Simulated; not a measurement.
# LiF (Fm-3m):I_F, thermodynamic levels from a 54-atom cell

Wanted: the transition levels of a substitutional impurity in LiF (Fm-3m), from a cell of 54 host atoms with 1 F taken out and 1 I put in.

Method: place-levels on HSE06 runs: charge-transition levels and formation energies with image-charge correction and potential alignment at the atomic sites; PAW set soft_1.

## (1) Set-up

The cell holds 54 atoms: 27 Li, 26 F and 1 I. Cell: a = 8.499 Å, b = 8.499 Å, c = 8.499 Å, α = 60.0°, β = 60.0°, γ = 60.0°. It derives from LiF (space group Fm-3m). Nearest the centre at fractional (0.500, 0.500, 0.500): I28 at 0.00 Å, Li29 at 2.00 Å, Li35 at 2.00 Å, Li51 at 2.00 Å, Li47 at 2.00 Å, Li45 at 2.00 Å, Li33 at 2.00 Å, F12 at 2.83 Å.

Coordinates:

```xyz
54
Lattice="0.0000 6.0099 6.0099 6.0099 0.0000 6.0099 6.0099 6.0099 0.0000" Properties=species:S:1:pos:R:3 pbc="T T T"
Li    0.0000    0.0000    0.0000
F     2.0033    2.0033    2.0033
Li    2.0033    2.0033    0.0000
F     4.0066    4.0066    2.0033
Li    4.0066    4.0066    0.0000
F     6.0099    6.0099    2.0033
Li    2.0033    0.0000    2.0033
F     4.0066    2.0033    4.0066
Li    4.0066    2.0033    2.0033
F     6.0099    4.0066    4.0066
Li    6.0099    4.0066    2.0033
F     8.0132    6.0099    4.0066
Li    4.0066    0.0000    4.0066
F     6.0099    2.0033    6.0099
Li    6.0099    2.0033    4.0066
F     8.0132    4.0066    6.0099
Li    8.0132    4.0066    4.0066
F    10.0165    6.0099    6.0099
Li    0.0000    2.0033    2.0033
F     2.0033    4.0066    4.0066
Li    2.0033    4.0066    2.0033
F     4.0066    6.0099    4.0066
Li    4.0066    6.0099    2.0033
F     6.0099    8.0132    4.0066
Li    2.0033    2.0033    4.0066
F     4.0066    4.0066    6.0099
Li    4.0066    4.0066    4.0066
I     6.0099    6.0099    6.0099
Li    6.0099    6.0099    4.0066
F     8.0132    8.0132    6.0099
Li    4.0066    2.0033    6.0099
F     6.0099    4.0066    8.0132
Li    6.0099    4.0066    6.0099
F     8.0132    6.0099    8.0132
Li    8.0132    6.0099    6.0099
F    10.0165    8.0132    8.0132
Li    0.0000    4.0066    4.0066
F     2.0033    6.0099    6.0099
Li    2.0033    6.0099    4.0066
F     4.0066    8.0132    6.0099
Li    4.0066    8.0132    4.0066
F     6.0099   10.0165    6.0099
Li    2.0033    4.0066    6.0099
F     4.0066    6.0099    8.0132
Li    4.0066    6.0099    6.0099
F     6.0099    8.0132    8.0132
Li    6.0099    8.0132    6.0099
F     8.0132   10.0165    8.0132
Li    4.0066    4.0066    8.0132
F     6.0099    6.0099   10.0165
Li    6.0099    6.0099    8.0132
F     8.0132    8.0132   10.0165
Li    8.0132    8.0132    8.0132
F    10.0165   10.0165   10.0165
```

Known beforehand: the electronic dielectric constant, 2.09, and the static one, 9.46, from a response run on this crystal (DFPT, PBEsol) at that run's own cell.

The cell's shortest repeat is 8.5 Å.

## (2) What was run first

Levels follow from differences of total energies between charge states, each relaxed by itself.

Each atom starts 0.05 Å or so off its site in a random direction: a symmetric start keeps its symmetry, and would miss off-centre moves and Jahn–Teller distortions. Forces are taken at one point at (¼, ¼, ¼). The cell holds 1 electron more than the neutral one, with a uniform background that keeps it neutral on the whole. The electron count is odd, so at least one spin is unpaired; this run locks the moment at 1 μB.

One state's input; the others differ in charge, spin, start and seed, and in occupations where the table says so.

The input, qm1_M1.relax/input.yaml:

```yaml
crystal:
  lattice:
    - [0.0, 2.00329385, 2.00329385]
    - [2.00329385, 0.0, 2.00329385]
    - [2.00329385, 2.00329385, 0.0]
  atoms:
    - { symbol: Li, position: [0.0, 0.0, 0.0] }
    - { symbol: F, position: [0.5, 0.5, 0.5] }
  supercell: [3, 3, 3]
  defects: [{ substitution: { at: 27, symbol: I } }]
total_charge: -1
basis:
  ecutwfc: 420
  xc_grid: 2
hamiltonian:
  xc: pbesol
  pseudopotentials: { kind: paw, paw: { folder: soft_1 }, xc_functional: pbe }
kpoints:
  mp_grid: { grid: [1, 1, 1], shift: [0.25, 0.25, 0.25] }
magnetization:
  spin_polarized: true
  initial_magnetization: 1
  spin_locking: { lock_magnetization: hard }
scf:
  occupations: { method: fixed }
  max_iter: 100
output:
  forces: true
  charged_corrections:
    epsilon: 2.09
    static_epsilon: 9.46
    defect_position: [0.5, 0.5, 0.5]
relax:
  f_tol: 0.02
  max_steps: 60
  random_displacement: { amplitude: 0.05, seed: 5047 }
checkpoint:
  write: "../qm1_M1.relax.run"
  compress: false
  write_wavefunctions: true
  write_every: 100000
```

Launch:

```console
$ dft run input.yaml --threads 8 --pin off --max-ram 18841MiB --backend cpu --events-out ev --progress --plain --runs-dir out
```

Exact exchange opens the gap and lessens the self-interaction that spreads bound carriers; this run is a single point that starts from the saved hybrid relaxation.

The run of this state that the levels use, under HSE06:

The input, qm1_M1.hybq/input.yaml:

```yaml
crystal:
  checkpoint: "../qm1_M1.hrelax.run"
  host: checkpoint
total_charge: -1
basis:
  ecutwfc: 420
  xc_grid: 2
hamiltonian:
  xc: hse06
  pseudopotentials: { kind: paw, paw: { folder: soft_1 } }
kpoints:
  mp_grid: { grid: [1, 1, 1], shift: [0.25, 0.25, 0.25] }
magnetization:
  spin_polarized: true
  initial_magnetization: 1
  spin_locking: { lock_magnetization: hard }
scf:
  occupations: { method: fermi_dirac, width: 0.01 }
  max_iter: 100
output:
  forces: true
  charged_corrections:
    epsilon: 2.09
    static_epsilon: 9.46
    defect_position: [0.5, 0.5, 0.5]
  eigenvalues: true
checkpoint:
  read: "../qm1_M1.hrelax.run"
  write: "../qm1_M1.hybq.run"
  compress: false
  write_wavefunctions: false
  write_every: 100000
```

Relaxations under PBEsol at one point at (¼, ¼, ¼); times on 8 threads of Arm Neoverse V1, shared host:

```csv
charge,moment (μB),occupations,outcome,steps,largest displacement against the far atoms (Å),time
−1,1,fixed,converged,6,0.39,28 s
0,0,fixed,converged,5,0.38,13 s
+1,1,fixed,not converged,-,-,38 s
+1,1,fermi-dirac,converged,8,0.43,52 s
```

Relaxations under HSE06 at the zone centre alone; times on 8 threads of Arm Neoverse V1, shared host:

```
charge  moment (μB)  occupations    outcome  steps  largest displacement against the far atoms (Å)   time
    −1            1        fixed  converged      3                                            0.42   99 s
     0            0        fixed  converged      5                                            0.42   68 s
    +1            1  fermi-dirac  converged      3                                            0.43  2 min
```

Single points under HSE06 at one point at (¼, ¼, ¼); times on 8 threads of Arm Neoverse V1, shared host:

```csv
charge,moment (μB),occupations,outcome,time
−1,1,fermi-dirac,converged,1.8 min
0,0,fermi-dirac,converged,40 s
+1,1,fermi-dirac,converged,1.9 min
```

Distances (Å) from I28 to the nearest atoms after relaxation with HSE06:

```csv
charge,moment (μB),1.,2.,3.,4.,5.,6.
−1,1,Li 2.36,Li 2.36,Li 2.36,Li 2.36,Li 2.36,Li 2.36
0,0,Li 2.36,Li 2.36,Li 2.36,Li 2.36,Li 2.36,Li 2.36
+1,1,Li 2.39,Li 2.39,Li 2.39,Li 2.40,Li 2.40,Li 2.40
```

## (3) Placing the levels, HSE06, the zone centre alone

Exact exchange opens the gap and lessens the self-interaction that spreads bound carriers; this run is a single point that starts from the saved hybrid relaxation.

qm1_M1.hyb/input.yaml, as its differences from qm1_M1.hybq/input.yaml of step 2:

```diff
@@ -11,3 +11,3 @@
 kpoints:
-  mp_grid: { grid: [1, 1, 1], shift: [0.25, 0.25, 0.25] }
+  mp_grid: { grid: [1, 1, 1] }
 magnetization:
@@ -26,5 +26,11 @@
   eigenvalues: true
+  eigenstates: { localisation: true }
+  populations: true
+  efg: {}
+  write_density: true
+  write_potential: true
+  volumetric_format: npy
 checkpoint:
   read: "../qm1_M1.hrelax.run"
-  write: "../qm1_M1.hybq.run"
+  write: "../qm1_M1.hyb.run"
   compress: false
```

Wall time 45 s (8 threads of Arm Neoverse V1, shared host); peak memory 1.4 GiB.

The input, levels.hyb.yaml:

```yaml
host:
  run: host.hyb.run
states: [qm1_M1.hyb.run, q0.hyb.run, qp1_M1.hyb.run]
geometry_from:
  qm1_M1.hyb.run: qm1_M1.hrelax.run
  q0.hyb.run: q0.hrelax.run
  qp1_M1.hyb.run: qp1_M1.hrelax.run
chemical_potentials:
  F:
    energy: -805.253989
    dataset: "<sha256 of the dataset>"
  I:
    energy: -7517.562368
    dataset: "<sha256 of the dataset>"
```

Launch:

```console
$ dft place-levels levels.hyb.yaml -- --threads 8 --pin off --max-ram 18841MiB
```

Numbers of over 12 decimals in the logs are rounded to 6 here.

Output:

```text
(+1/0) 3.471 eV above the valence edge, 8.088 eV under the conduction edge
(0/-1) 11.611 eV above the valence edge, in the conduction band
formation energy of charge +1: +5.763 eV with the Fermi level at the valence edge
formation energy of charge 0: +9.233 eV with the Fermi level at the valence edge
formation energy of charge -1: +20.844 eV with the Fermi level at the valence edge
  edges by hse06, gap 11.559 eV; the host is sampled to repeats of 8.50 Å
[... the lines on each state left out ...]
```

Run time: 0.21 s. Hardware: 8 threads.

Under HSE06 the gap is 11.56 eV, (+1/0) 3.47, (0/−1) 11.61 (outside the gap) eV.

## (4) Placing the levels, HSE06, one point at (¼, ¼, ¼)

A charged cell interacts with its images and the background, and its potential has another zero than the host's. place-levels removes the first by a point-charge model, screened by the static dielectric constant since the ions have relaxed around the charge, and the second by comparing potentials at atoms far from the defect.

The host is a run of the defect-free crystal in the same cutoffs, grids and k-points, so that basis and sampling errors cancel in part in the differences. The host is run in a cell of 2 atoms on a matching mesh. Its band edges are searched through the zone by a band path, so the gap is smaller than, or equal to, that on the mesh. Chemical potentials are energies per atom of F (F2 molecule) and I (solid I2 (Cmce)), run with the same functional and cutoff.

The input, levels.hybq.yaml:

```yaml
host:
  run: host.hybq.run
states: [qm1_M1.hybq.run, q0.hybq.run, qp1_M1.hybq.run]
geometry_from:
  qm1_M1.hybq.run: qm1_M1.hrelax.run
  q0.hybq.run: q0.hrelax.run
  qp1_M1.hybq.run: qp1_M1.hrelax.run
chemical_potentials:
  F:
    energy: -805.253989
    dataset: "<sha256 of the dataset>"
  I:
    energy: -7517.562368
    dataset: "<sha256 of the dataset>"
```

Launch:

```console
$ dft place-levels levels.hybq.yaml -- --threads 8 --pin off --max-ram 18841MiB
```

Output:

```text
[... repeated set-up lines and file paths are left out, and long positions are rounded to six places ...]
(+1/0) 3.439 eV above the valence edge, 8.112 eV under the conduction edge
(0/-1) 11.626 eV above the valence edge (+11.823 eV without the band-filling correction), in the conduction band
formation energy of charge +1: +5.686 eV with the Fermi level at the valence edge
formation energy of charge 0: +9.125 eV with the Fermi level at the valence edge
formation energy of charge -1: +20.751 eV with the Fermi level at the valence edge
  edges by hse06, gap 11.551 eV; the host is sampled to repeats of 8.50 Å
  the defect's cells are sampled to repeats of 8.50 Å, like sampling
  charge +1: -34141.0163 eV with its correction of +1.174 eV, at epsilon 9.46, aligned at sites: +0.8838 eV, mean over 21 atomic sites at or beyond 4.25 Å from the defect at [0.5000, 0.5000, 0.5000], with +0.000000 for the charge's moments and without [...]
  charge 0: +0.000 eV for its dipole among its images, +0.000 omitted
  charge -1: -34126.9918 eV with its correction of -0.675 eV, at epsilon 9.46, aligned at sites: +0.9655 eV, mean over 21 atomic sites at or beyond 4.25 Å from the defect at [0.5000, 0.5000, 0.5000], with -0.000000 for the charge's moments and without [...]
  of the host: (host) hybrid's levels can ripple along a path where its exchange mesh is coarse, and an extremum then takes the crest, of which none of its warnings tells: converge the edges in the exchange mesh (kpoints.mp_grid)
  of states[2] (qp1_M1.hybq.run): how wide its charge is, is not read beside other atoms or cores, and a band state would take no correction. [...]
  of states[1] (q0.hybq.run): its alignment with the host at atomic sites is doubtful: the cell is too small to show whether the defect's potential has decayed: take a larger one
  of states[0] (qm1_M1.hybq.run): how wide its charge is, is not read beside other atoms or cores, and a band state would take no correction. [...]
```

Wall time 0.19 s (8 threads).

Under HSE06 the gap is 11.55 eV, (+1/0) 3.44, (0/−1) 11.63 (outside the gap) (with band filling) eV; the stage before (HSE06, at other k-points) gave a gap of 11.56 eV and levels within 0.03 eV of these.

Levels between the charges placed, in eV above the valence top:

|  | gap (eV) | (+1/0) | (0/−1) |
| --- | --- | --- | --- |
| HSE06 | 11.55 | 3.44 | 11.63 |

Corrections by state:

```csv
charge,moment (μB),image terms and alignment (eV),band filling (eV),ε used,"over the lowest of its charge, as the program ranks them, band filling apart (eV)"
+1,1.0,1.174,-,9.46,0.000
0,0.0,0.000,-,-,0.000
−1,1.0,-0.675,-0.197,9.46,0.000
```

From the program's caveats on the states, each cut to its opening words:

- charge +1 (1 μB), −1 (1 μB): how wide its charge is, is not read beside other atoms or cores, and a band state would take no correction
- charge +1 (1 μB), 0, −1 (1 μB): its alignment with the host at atomic sites is doubtful: the cell is too small to show whether the defect's potential has decayed: take a larger one
- charge +1 (1 μB), −1 (1 μB): flagged: stability check not made
- charge −1 (1 μB): a band-filling correction moves a carrier to the host's band edge, which changes its energy by -0.197 eV
- charge −1 (1 μB): flagged: gap may close across zone

Chemical potentials of the elements' reference phases, run alike. Formation energies (elemental references), with the Fermi level at the valence top and at the conduction bottom (gap 11.55 eV):

```csv
charge,at valence top (eV),at conduction bottom (eV),correction included (eV)
+1,5.69,17.24,1.17
0,9.12,9.12,0.00
−1,20.75,9.20,-0.87
```

| Fermi level (eV) | lowest formation energy (eV) |
| --- | --- |
| 0.00 | 5.69 |
| 1.05 | 6.73 |
| 2.10 | 7.78 |
| 3.15 | 8.83 |
| 4.20 | 9.12 |
| 5.25 | 9.12 |
| 6.30 | 9.12 |
| 7.35 | 9.12 |
| 8.40 | 9.12 |
| 9.45 | 9.12 |
| 10.50 | 9.12 |
| 11.55 | 9.12 |

## (5) Side by side

Levels between neighbouring charges, in eV above each run's own valence top:

|  | gap (eV) | (+1/0) | (0/−1) | CPU time a state at this stage (restarts are quicker than cold starts) |
| --- | --- | --- | --- | --- |
| HSE06, zone centre alone | 11.56 | 3.47 | 11.61 | 3.6 min |
| HSE06, (¼, ¼, ¼) | 11.55 | 3.44 | 11.63 | 10 min |

## (6) Results

```yaml
gap_of_the_host: 11.55 eV (HSE06)
level_plus_1_over_0: 3.44 eV above the valence top
level_0_minus_1: 11.63 eV above the valence top, past the conduction bottom (11.82 eV above the valence top without the band-filling term)
lowest_of_the_charges_placed_just_above_the_valence_top_0p02_ev: +1
lowest_of_the_charges_placed_just_below_the_conduction_bottom_0p02_ev: 0
lowest_formation_energy_at_mid_gap_of_the_charges_run_elemental_references: 9.12 eV
```

In words: Of the charges placed (−1, 0 and +1), the lowest changes at 3.44 eV (+1/0) above the valence top, in a gap of 11.55 eV. Charges above +1 were not placed, so these runs say nothing of levels that involve them. States placed: +1 at 1 μB; 0 at 0 μB; −1 at 1 μB. Other spin states or structures, where not listed, weren't placed. The program finds carriers beyond a band edge of the host and adds a band-filling term at charge −1 (-0.20 eV); steps to such a charge show no bound level, and a defect level inside a band would be read the same way. I is taken at its element; compounds, which aren't counted here, bound the chemical potentials and would shift these formation energies. The program doubts the alignment of potentials for at least one state, a sign that the cell is small. What this leaves open: one k-point off the zone centre stands for the whole zone; the images are only 8.5 Å apart; where a gas molecule sets a chemical potential or the host's formation energy, its binding is uncorrected; spin–orbit coupling, which can matter with heavy atoms, is left out.

[Logs are printed without paths, hosts, clocks, repeated set-up lines and the standing remarks that a program may print on its own settings, such as how far it seeks lower states.]

[Hosts, paths, dates, database ids (printed as entryN), source tags and the programs' standing remarks are cut or masked in the printed files.]

[Where a table of states has a column of steps, it counts the stored structures, which are thinned; the runs took as many ionic steps or more.]

[A defect's name tells the site on which it was built; relaxed atoms can leave that site.]

[For some hosts the program warned that the k-mesh of the response run may be too coarse for force constants and the static dielectric constant; such warnings are not shown here.]
